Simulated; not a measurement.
# SiC (F-43m): V_Si-N_C, q = −3

Wanted: the geometry of V_Si-N_C at charge −3 in SiC (F-43m), and the states that it brings. We take a cell of 54 host atoms with 1 site emptied and N put on another atom's site.

Calculated with an electronic-structure code; plane-wave PAW DFT, r2SCAN; relaxation and single points of a defect supercell at fixed charge in a uniform background.

## Step 1: Starting point

The cell holds 53 atoms: 26 Si, 26 C and 1 N. Its edges and angles: a = 9.242 Å, b = 9.242 Å, c = 9.242 Å, α = 60.0°, β = 60.0°, γ = 60.0°. It derives from SiC (space group F-43m). Nearest the centre at fractional (0.375, 0.542, 0.708): N30 at 0.94 Å, Si29 at 2.37 Å, Si25 at 2.37 Å, Si46 at 2.37 Å, C34 at 2.37 Å, C18 at 2.37 Å, C35 at 2.37 Å, C28 at 3.22 Å. The cell carries charge −3.

Structure file:

```xyz
53
Lattice="0.0000 6.5349 6.5349 6.5349 0.0000 6.5349 6.5349 6.5349 0.0000" Properties=species:S:1:pos:R:3 pbc="T T T"
Si    0.0000    0.0000    0.0000
C     1.0891    1.0891    1.0891
Si    2.1783    2.1783    0.0000
C     3.2674    3.2674    1.0891
Si    4.3566    4.3566    0.0000
C     5.4457    5.4457    1.0891
Si    2.1783    0.0000    2.1783
C     3.2674    1.0891    3.2674
Si    4.3566    2.1783    2.1783
C     5.4457    3.2674    3.2674
Si    6.5349    4.3566    2.1783
C     7.6240    5.4457    3.2674
Si    4.3566    0.0000    4.3566
C     5.4457    1.0891    5.4457
Si    6.5349    2.1783    4.3566
C     7.6240    3.2674    5.4457
Si    8.7132    4.3566    4.3566
C     9.8023    5.4457    5.4457
Si    0.0000    2.1783    2.1783
C     1.0891    3.2674    3.2674
Si    2.1783    4.3566    2.1783
C     3.2674    5.4457    3.2674
Si    4.3566    6.5349    2.1783
C     5.4457    7.6240    3.2674
Si    2.1783    2.1783    4.3566
C     3.2674    3.2674    5.4457
Si    4.3566    4.3566    4.3566
C     5.4457    5.4457    5.4457
Si    6.5349    6.5349    4.3566
N     7.6240    7.6240    5.4457
Si    4.3566    2.1783    6.5349
C     5.4457    3.2674    7.6240
Si    6.5349    4.3566    6.5349
C     7.6240    5.4457    7.6240
C     9.8023    7.6240    7.6240
Si    0.0000    4.3566    4.3566
C     1.0891    5.4457    5.4457
Si    2.1783    6.5349    4.3566
C     3.2674    7.6240    5.4457
Si    4.3566    8.7132    4.3566
C     5.4457    9.8023    5.4457
Si    2.1783    4.3566    6.5349
C     3.2674    5.4457    7.6240
Si    4.3566    6.5349    6.5349
C     5.4457    7.6240    7.6240
Si    6.5349    8.7132    6.5349
C     7.6240    9.8023    7.6240
Si    4.3566    4.3566    8.7132
C     5.4457    5.4457    9.8023
Si    6.5349    6.5349    8.7132
C     7.6240    7.6240    9.8023
Si    8.7132    8.7132    8.7132
C     9.8023    9.8023    9.8023
```

The host's dielectric constants go in as inputs: 7.06 for the electrons alone, 10.43 with the ions, computed on the host (DFPT, PBEsol, on the r2SCAN cell), and a cell off the functional's own equilibrium shifts the ionic part.

The cell's shortest repeat is 9.2 Å.

## Step 2: Relaxing the atoms, r2SCAN

Each atom starts 0.05 Å or so off its site in a random direction: a symmetric start keeps its symmetry, and would miss off-centre moves and Jahn–Teller distortions. Forces are taken on a 2×2×2 shifted mesh. The cell holds 3 electrons more than the neutral one, with a uniform background that keeps it neutral on the whole.

The input, qm3.relax/input.yaml:

```yaml
crystal:
  lattice:
    - [0.0, 2.17829624, 2.17829624]
    - [2.17829624, 0.0, 2.17829624]
    - [2.17829624, 2.17829624, 0.0]
  atoms:
    - { symbol: Si, position: [0.0, 0.0, 0.0] }
    - { symbol: C, position: [0.25, 0.25, 0.25] }
  supercell: [3, 3, 3]
  defects: [{ vacancy: 34 }, { substitution: { at: 29, symbol: "N" } }]
total_charge: -3
basis:
  ecutwfc: 500
  xc_grid: 2
hamiltonian:
  xc: r2scan
  pseudopotentials: { kind: paw, paw: { folder: soft_1 } }
kpoints:
  mp_grid: { grid: [2, 2, 2], shift: [0.5, 0.5, 0.5] }
scf:
  occupations: { method: fixed }
  max_iter: 60
output:
  forces: true
  charged_corrections:
    epsilon: 7.06
    static_epsilon: 10.43
    defect_position: [0.375, 0.541667, 0.708333]
relax:
  f_tol: 0.02
  max_steps: 80
  random_displacement: { amplitude: 0.05, seed: 2013 }
checkpoint:
  write: "../qm3.relax.run"
  compress: false
  write_wavefunctions: true
  write_every: 100000
```

Launch:

```sh
dft run input.yaml --threads 4 --pin off --max-ram 7536MiB --backend cpu --events-out ev --progress --plain --runs-dir out
```

Numbers of over 12 decimals in the logs are rounded to 6 here.

The program printed:

```text
[... repeated set-up lines and file paths are left out, and long positions are rounded to six places ...]
Engine: dft, aarch64-unknown-linux-gnu
Pseudopotentials: kind: paw
Pseudopotential: Si, paw, valence charge 4, recommended cutoff 500 eV (meta_gga), soft_1/Si.paw
Pseudopotential: C, paw, valence charge 4, recommended cutoff 500 eV (meta_gga), soft_1/C.paw
Pseudopotential: N, paw, valence charge 5, recommended cutoff 500 eV (meta_gga), soft_1/N.paw
Functional definition: r2SCAN
  parameter k0 = 0.174
  parameter k1 = 0.065
  parameter a1 = 4.9479
  exchange = r2scan_x(k0 = k0, k1 = k1, a1 = a1)
  correlation = r2scan_c
Crystal: 53 atoms, lattice volume = 558.142 Å³
Basis set: ecut = 500 eV, 14163 PW (Γ), exchange–correlation on 144×144×144 points (8 copies of the dense FFT grid, shifted against one another)
Bands: 161, of which v1, the nominal top of the filled ones, is band 108 counted from 1 (107 counted from 0)
Symmetry: 1 space group operations
k-points: 4 of 8 (time reversal used)
Non-local potential: Si, projectors of the file, l = 0: 2, l = 1: 2, l = 2: 1
Non-local potential: C, projectors of the file, l = 0: 2, l = 1: 2, l = 2: 1
Non-local potential: N, projectors of the file, l = 0: 2, l = 1: 2, l = 2: 1
PAW form: soft (Blöchl's): semilocal exchange-correlation on the pseudo side does not see the compensation charge
PAW frozen core: Si, regenerated for the run's functional (the file was generated under x = pbe(κ = 0.804, μ = 0.219515), c = pbe(β = 0.066725))
PAW frozen core: C, regenerated for the run's functional (the file was generated under x = pbe(κ = 0.804, μ = 0.219515), c = pbe(β = 0.066725))
PAW frozen core: N, regenerated for the run's functional (the file was generated under x = pbe(κ = 0.804, μ = 0.219515), c = pbe(β = 0.066725))
PAW one-centre angular grid: Si, 302 points (default); XC on 160 Gauss nodes
PAW one-centre angular grid: C, 302 points (default); XC on 219 of its mesh's 2255 points in the sphere
PAW one-centre angular grid: N, 302 points (default); XC on 160 Gauss nodes
Initial density: superposition of atomic densities (chi_scale 0.1, normalization cell, long waves kept (reshape's long-wave potential 0.23 eV rms))
Initial wavefunctions: pseudopotential atomic-orbital guess
Functional: x = r2scan, c = r2scan; τ floored in thin density (d = 2e-4 eV/Å³)
SCF iter   1: F=—  HF=-23547.282471 eV  |F-HF|=—  |Δ(HF+E_count)|=         —  Δρ=1.27e-1  dr2=1.15e2  dr2_τ=1.34e1  ethr=3.10e-3  ⟨swp⟩=5.0  Hψ=2260  notcnv=0  defer=200
preconditioner: auto → Resta (q_TF=auto, 2.329 Å⁻¹)  ε∞=4.0  [insulator: Δε(μ)=1.401 eV  Ē_g=13.433 eV  n_scr=112 (ndim 8)  ℏωp=23.1 eV  f_vac=0.000  ε∞_Penn≈4.0]
SCF iter   2: F=—  HF=-23519.996668 eV  |F-HF|=—  |Δ(HF+E_count)|=    2.73e1  Δρ=4.78e-2  dr2=1.17e1  dr2_τ=1.43e0  ethr=3.10e-3  ⟨swp⟩=4.2  Hψ=1489  notcnv=0  defer=196
SCF iter   3: F=—  HF=-23520.818494 eV  |F-HF|=—  |Δ(HF+E_count)|=   8.22e-1  Δρ=2.12e-2  dr2=2.67e0  dr2_τ=1.53e-1  ethr=3.10e-3  ⟨swp⟩=2.5  Hψ=1044  notcnv=0  defer=201
SCF iter   4: F=—  HF=-23521.121121 eV  |F-HF|=—  |Δ(HF+E_count)|=   3.03e-1  Δρ=1.56e-2  dr2=3.41e0  dr2_τ=1.25e-1  ethr=1.24e-3  ⟨swp⟩=3.0  Hψ=810  notcnv=0  defer=202
SCF iter   5: F=—  HF=-23520.924468 eV  |F-HF|=—  |Δ(HF+E_count)|=   1.97e-1  Δρ=3.99e-3  dr2=2.14e-1  dr2_τ=7.89e-3  ethr=1.24e-3  ⟨swp⟩=2.0  Hψ=702  notcnv=0  defer=202
SCF iter   6: F=—  HF=-23520.913498 eV  |F-HF|=—  |Δ(HF+E_count)|=   1.10e-2  Δρ=2.59e-3  dr2=1.12e-1  dr2_τ=9.74e-4  ethr=9.92e-5  ⟨swp⟩=2.0  Hψ=513  notcnv=0  defer=204
SCF iter   7: F=—  HF=-23520.909505 eV  |F-HF|=—  |Δ(HF+E_count)|=   3.99e-3  Δρ=1.20e-3  dr2=1.50e-2  dr2_τ=4.89e-4  ethr=5.18e-5  ⟨swp⟩=2.0  Hψ=470  notcnv=0  defer=204
SCF iter   8: F=—  HF=-23520.908348 eV  |F-HF|=—  |Δ(HF+E_count)|=   1.16e-3  Δρ=3.49e-4  dr2=1.06e-3  dr2_τ=7.40e-5  ethr=6.97e-6  ⟨swp⟩=2.2  Hψ=801  notcnv=0  defer=204
SCF iter   9: F=—  HF=-23520.908070 eV  |F-HF|=—  |Δ(HF+E_count)|=   2.78e-4  Δρ=1.70e-4  dr2=2.81e-4  dr2_τ=2.04e-5  ethr=4.92e-7  ⟨swp⟩=2.0  Hψ=976  notcnv=0  defer=204
SCF iter  10: F=—  HF=-23520.908055 eV  |F-HF|=—  |Δ(HF+E_count)|=   1.45e-5  Δρ=6.09e-5  dr2=2.16e-5  dr2_τ=2.29e-6  ethr=1.30e-7  ⟨swp⟩=2.0  Hψ=785  notcnv=0  defer=204
SCF iter  11: F=-23520.908054 eV  HF=-23520.908056 eV  |F-HF|=2.41e-6  |Δ(HF+E_count)|=   1.10e-6  Δρ=2.42e-5  dr2=4.98e-6  dr2_τ=3.57e-7  ethr=4.63e-9  ⟨swp⟩=5.0  Hψ=1963  notcnv=0
SCF 1 converged in 11 iterations: F = -23520.908054 eV  dr2 = 4.98e-6
  greatest PAW one-centre occupation: 0.803 electrons in one spin orbital (limit 2), on the N atom at site 29 (counted from 0), in its partial waves of l = 0
relax step   1: F+E_penalty+E_count = -23520.90805372 eV  Δ(F+E_penalty+E_count) = +0.000e0 eV  max|allowed force component| = 3.001e0 eV/Å  Δτ_max = 0.0000 Å  (11 SCF iters, dr2 threshold 1.00e-5 eV, accepted)
[... the SCF cycles and remarks between the steps are left out from here to the last step ...]
relax step   2: F+E_penalty+E_count = -23523.48641742 eV  Δ(F+E_penalty+E_count) = -2.578e0 eV  max|allowed force component| = 1.793e0 eV/Å  Δτ_max = 0.1671 Å  (6 SCF iters, dr2 threshold 1.00e-4 eV, accepted)
relax step   3: F+E_penalty+E_count = -23524.25622239 eV  Δ(F+E_penalty+E_count) = -7.698e-1 eV  max|allowed force component| = 7.383e-1 eV/Å  Δτ_max = 0.1059 Å  (6 SCF iters, dr2 threshold 1.00e-4 eV, accepted)
relax step   4: F+E_penalty+E_count = -23524.37010070 eV  Δ(F+E_penalty+E_count) = -1.139e-1 eV  max|allowed force component| = 8.712e-2 eV/Å  Δτ_max = 0.0305 Å  (4 SCF iters, dr2 threshold 9.24e-5 eV, accepted)
relax step   5: F+E_penalty+E_count = -23524.37183629 eV  Δ(F+E_penalty+E_count) = -1.736e-3 eV  max|allowed force component| = 1.488e-2 eV/Å  Δτ_max = 0.0035 Å  (5 SCF iters, dr2 threshold 4.74e-7 eV, accepted)
iter 1 solved again at ethr=7.64e-11 eV; its pass at ethr=3.10e-3 eV (dr2=1.65e-7 eV) is discarded
SCF iter   1: F=—  HF=-23524.371836 eV  |F-HF|=—  |Δ(HF+E_count)|=         —  Δρ=5.28e-6  dr2=1.65e-7  dr2_τ=2.46e-8  ethr=7.64e-11  ⟨swp⟩=1.0  Hψ=1520  notcnv=0  defer=195
SCF iter   2: F=-23524.371836 eV  HF=-23524.371836 eV  |F-HF|=8.05e-9  |Δ(HF+E_count)|=   1.27e-8  Δρ=2.00e-6  dr2=2.78e-8  dr2_τ=2.94e-9  ethr=4.63e-11  ⟨swp⟩=3.0  Hψ=2237  notcnv=0
SCF 6 converged in 2 iterations: F = -23524.371836 eV  dr2 = 2.78e-8
relax step   6: F+E_penalty+E_count = -23524.37183635 eV  Δ(F+E_penalty+E_count) = -6.262e-8 eV  max|allowed force component| = 1.480e-2 eV/Å  Δτ_max = 0.0000 Å  (2 SCF iters, accepted)
NSCF: frozen V_eff on 4 k-points
the band table was solved once a step of the walk had ended and its energy, with any forces and stress, was formed, with the checks that follow a solve (3832 applications of the Hamiltonian). They found nothing against the state; [...]
iter 1 solved again at ethr=1.28e-11 eV; its pass at ethr=3.10e-3 eV (dr2=2.77e-8 eV) is discarded
SCF iter   1: F=—  HF=-23524.371836 eV  |F-HF|=—  |Δ(HF+E_count)|=         —  Δρ=2.00e-6  dr2=2.78e-8  dr2_τ=2.95e-9  ethr=1.28e-11  ⟨swp⟩=1.0  Hψ=1800  notcnv=0
SCF iter   2: F=-23524.371836 eV  HF=-23524.371836 eV  |F-HF|=3.63e-9  |Δ(HF+E_count)|=   6.73e-9  Δρ=1.30e-6  dr2=1.26e-8  dr2_τ=1.75e-10  ethr=1.28e-11  ⟨swp⟩=3.0  Hψ=1409  notcnv=0
SCF 7 converged in 2 iterations: F = -23524.371836 eV  dr2 = 1.26e-8
NSCF: frozen V_eff on 4 k-points
the band table was solved once a step of the walk had ended and its energy, with any forces and stress, was formed, with the checks that follow a solve (2423 applications of the Hamiltonian). They found nothing against the state; [...]
SCF converged after 2 iterations
Free energy (F): -23524.371836 eV
Harris-Foulkes:  -23524.371836 eV  (|F-HF|=3.63e-9)
Internal energy: -23524.371836 eV  (E = F + TS)
E sigma→0 (E₀):  -23524.371836 eV
Fermi energy:    10.715083 eV
--- Per-component energies (eV) ---
  E_band       = 613.252510
  E_kinetic    = 3654.709319
  E_local      = -2857.563047  (includes V_loc(G=0)·N_el)
  E_nonlocal   = 1187.371963
  E_hartree    = 967.103634
  E_xc         = -2725.506648
  E_vxc        = -3188.164067  (∫ρ·V_xc dr)
  E_paw        = -16250.178784  (= ΣΔE_a)
  E_vpaw       = -267.344261  (= ΣTr[D̂ρ^β])
  E_aug_tail   = 0.000366  (compensation charges beyond the density's cutoff)
  E_vtau       = 150.033925  (kinetic-family band-sum trace: ∫τ·v_τ [+ j·A + Jᵃ·Aᵃ] dr)
  E_ewald      = -7497.647694
  E_core_change = -2.660946  (= ΣΔE_core)
  E_smearing   = -0.000000  (= −TS)
  E_closure    = -0.000000  (closes the sum)
  E_deformation_potential = -52.815173  (in the stress; not in F)
  Σ components = -23524.371836   (vs F -23524.371836, Δ=0.00e0)
--- Forces (eV/Å), atoms counted from 1 ---
  atom   1  Si     0.00527945    -0.00130349     0.00219886
  atom   2  C     -0.00112885     0.00285879     0.00155232
  [... 10 atoms left out ...]
  atom  13  Si     0.00375179    -0.00269967    -0.00315495
  [... 4 atoms left out ...]
  atom  18  C     -0.00328632     0.00264390    -0.00462370
  [... 6 atoms left out ...]
  atom  25  Si    -0.00328881    -0.00132998    -0.00010330
  [... 3 atoms left out ...]
  atom  29  Si    -0.00080847     0.00467422    -0.00288365
  atom  30  N     -0.01254469     0.01475558    -0.00921012
  atom  31  Si     0.00184817     0.00215836     0.00183666
  [... 2 atoms left out ...]
  atom  34  C     -0.00813179     0.00269947     0.00016672
  atom  35  C     -0.00578679     0.00922369    -0.00418090
  [... 10 atoms left out ...]
  atom  46  Si     0.00039338    -0.00121585    -0.00490241
  [... 5 atoms left out ...]
  atom  52  Si     0.00487273     0.00284066     0.00263401
  [... 1 atom left out ...]
  max |Σ_I F_I| component: 4.04e-3 eV/Å
--- Charged-cell corrections in eV (Makov–Payne, q = -3.000 e, ε = 10.430) ---
  F (periodic)     = -23524.371836  (uncorrected; the corrections below are reported, never added to it)
  E_corr1          = +2.179406  (monopole, q²α_M/2εL)
  F Makov-Payne    = -23522.192431  (F + E_corr1; no measured alignment; for a localised charge, not one spread in a band: unchecked)
  no potential alignment in this run, which stands beside a crystal: run the host's input off dft write-host-input, and read the two finished runs by dft place-levels (neither reads a slab, a wire or a sheet, whose cell leaves a vacuum)
--- Band table (eV) ---
  k-point 0: bands = ["-7.9302", "-6.8741", "-5.9180", "-5.3855", [... 153 left out ...] "17.8345", "17.8879", "17.9353", "18.0304"]
  k-point 1: bands = ["-7.8909", "-6.6804", "-6.2692", "-5.9161", [... 153 left out ...] "17.5534", "17.6184", "17.7880", "17.8064"]
  [... further k-points left out ...]
--- Relaxed structure (6 steps of the walk, 6 accepted, 0 SCFs on fresh bases) ---
  F+E_penalty+E_count = -23524.37183635 eV   max|allowed force component| = 1.480e-2 eV/Å
  atoms:
    - { symbol: Si, position: [0.000608, -0.000650, -0.000565] }
    - { symbol: C, position: [0.082749, 0.083941, 0.083906] }
    [... 10 atoms left out ...]
    - { symbol: Si, position: [0.002399, 0.671757, -0.009347] }
    [... 4 atoms left out ...]
    - { symbol: C, position: [0.068150, 0.755782, 0.755374] }
    [... 6 atoms left out ...]
    - { symbol: Si, position: [0.335950, 0.334404, -0.006279] }
    [... 3 atoms left out ...]
    - { symbol: Si, position: [0.335939, 0.334382, 0.670319] }
    - { symbol: N, position: [0.426130, 0.387179, 0.760549] }
    - { symbol: Si, position: [0.335177, 0.671767, -0.009419] }
    [... 2 atoms left out ...]
    - { symbol: C, position: [0.420904, 0.755786, 0.402621] }
    - { symbol: C, position: [0.420724, 0.755808, 0.755131] }
    [... 10 atoms left out ...]
    - { symbol: Si, position: [0.659318, 0.334409, 0.670348] }
    [... 5 atoms left out ...]
    - { symbol: Si, position: [0.656180, 0.671760, 0.669574] }
    [... 1 atom left out ...]
```

Elapsed: 1.9 min, on 4 threads of Arm Neoverse V2, shared host; peak memory 2.7 GiB.

The steps of the relaxation:

```
step  energy less that of the first step (eV)  largest force component (eV/Å)
   1                                   0.0000                          3.0010
   2                                  -2.5784                          1.7930
   3                                  -3.3482                          0.7383
   4                                  -3.4620                          0.0871
   5                                  -3.4638                          0.0149
   6                                  -3.4638                          0.0148
```

The atoms that moved most (Å, from the sites as typed, ahead of the random displacement, the mean shift of all atoms taken out):

```
atom      dx      dy      dz  length
 N30  -0.130   0.130  -0.130   0.225
 C18   0.066  -0.065  -0.061   0.111
 C34  -0.060  -0.065   0.066   0.111
 C35   0.065   0.059   0.065   0.109
Si17   0.047   0.035   0.050   0.077
Si33   0.050   0.035   0.047   0.077
Si52   0.046  -0.050  -0.035   0.076
Si31  -0.035  -0.050   0.046   0.076
```

The largest force component ends at 0.0148 eV/Å, within the tolerance of 0.02 eV/Å. The energy fell by 3.46 eV, counted from the randomly displaced start.

Neighbours of the ideal centre at the end:

| atom | distance (Å) |
| --- | --- |
| N30 | 1.166 |
| Si46 | 2.327 |
| Si29 | 2.327 |
| Si25 | 2.333 |
| C34 | 2.476 |
| C35 | 2.481 |
| C18 | 2.482 |
| Si33 | 3.172 |
| Si50 | 3.172 |
| Si17 | 3.176 |
| Si52 | 3.176 |
| Si31 | 3.181 |
| Si13 | 3.182 |
| C28 | 3.193 |
| C45 | 3.194 |
| C12 | 3.198 |

[end of part 1 of 2]

[Logs are printed without paths, hosts, clocks, repeated set-up lines and the standing remarks that a program may print on its own settings, such as how far it seeks lower states.]

[Hosts, paths, dates, database ids (printed as entryN), source tags and the programs' standing remarks are cut or masked in the printed files.]

[A defect's name tells the site on which it was built; relaxed atoms can leave that site.]

[For some hosts the program warned that the k-mesh of the response run may be too coarse for force constants and the static dielectric constant; such warnings are not shown here.]
